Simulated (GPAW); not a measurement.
## O K-edge XANES of O on a C site in NbRu3C

The cell holds 20 atoms: 12 Ru, 4 Nb, 1 O and 3 C. Its edges and angles: a = 7.041 Å, b = 7.041 Å, c = 7.041 Å, α = 70.5°, β = 70.5°, γ = 109.5°. It derives from NbRu3C. O on a C site, neutral, in a 20-site supercell of NbRu3C, atoms relaxed.

| Quantity | Value |
| --- | --- |
| method | X-ray absorption from dipole matrix elements to empty bands, plane-wave PAW PBE (and 2 further levels or steps) |
| program | GPAW 26.7.0 |
| settings of one run | absorber element O, edge K, core hole XCH, cutoff 450 eV, 3×3×3 k-mesh, smearing width 0.1 eV, charge keyword -1 e, hole distance 7.041 Å, k mesh spectrum 5×5×5, empty bands 207, core width tabulated 0.1559 eV |
| cost | 7 runs, 59 min in all on 4 MPI ranks of Arm Neoverse V2, shared host (the runs of this entry) |
| notes | The first peak sits at the Fermi energy, where the partly filled level is cut, so its height is uncertain. |
| absorber and edge | O K, atom 17 of the ground-state input (counted from 1) |
| surroundings | 6 Ru at 2.09 Å (octahedral; the defect atom itself) |
| highest intensity below 16 eV | 4.9 eV above the zero, height 2.56 |
| photon energy of the zero, with the added terms | 531.0 eV (raw 539.9 eV; uncertain by a few eV) |

The O K edge of atom 17, with 6 Ru at 2.09 Å (octahedral; the defect atom itself), has its highest intensity of the first 16 eV at 4.9 eV above the zero, near 536 eV in photon energy (uncertain by a few eV), 2.6 times the mean level of the first 20 eV (Gaussian full width 0.9 eV up to 4 eV, rising linearly to 3.5 eV at 25 eV). The cell shows no gap over 0.35 eV; the host's own band filling, the defect's levels or the functional may be the cause.

[Hosts, paths, dates, database ids (printed as entryN), source tags and the programs' standing remarks are cut or masked in the printed files.]

[Lists of maxima count a maximum above −3 eV only where it reaches 4 % of the highest in the window and stands out from its surroundings by 2 % of it (1.5 % where it reaches 55 %); shoulders and weaker maxima are passed over, and of the rest the first, up to two pre-edge ones and the few strongest are named.]
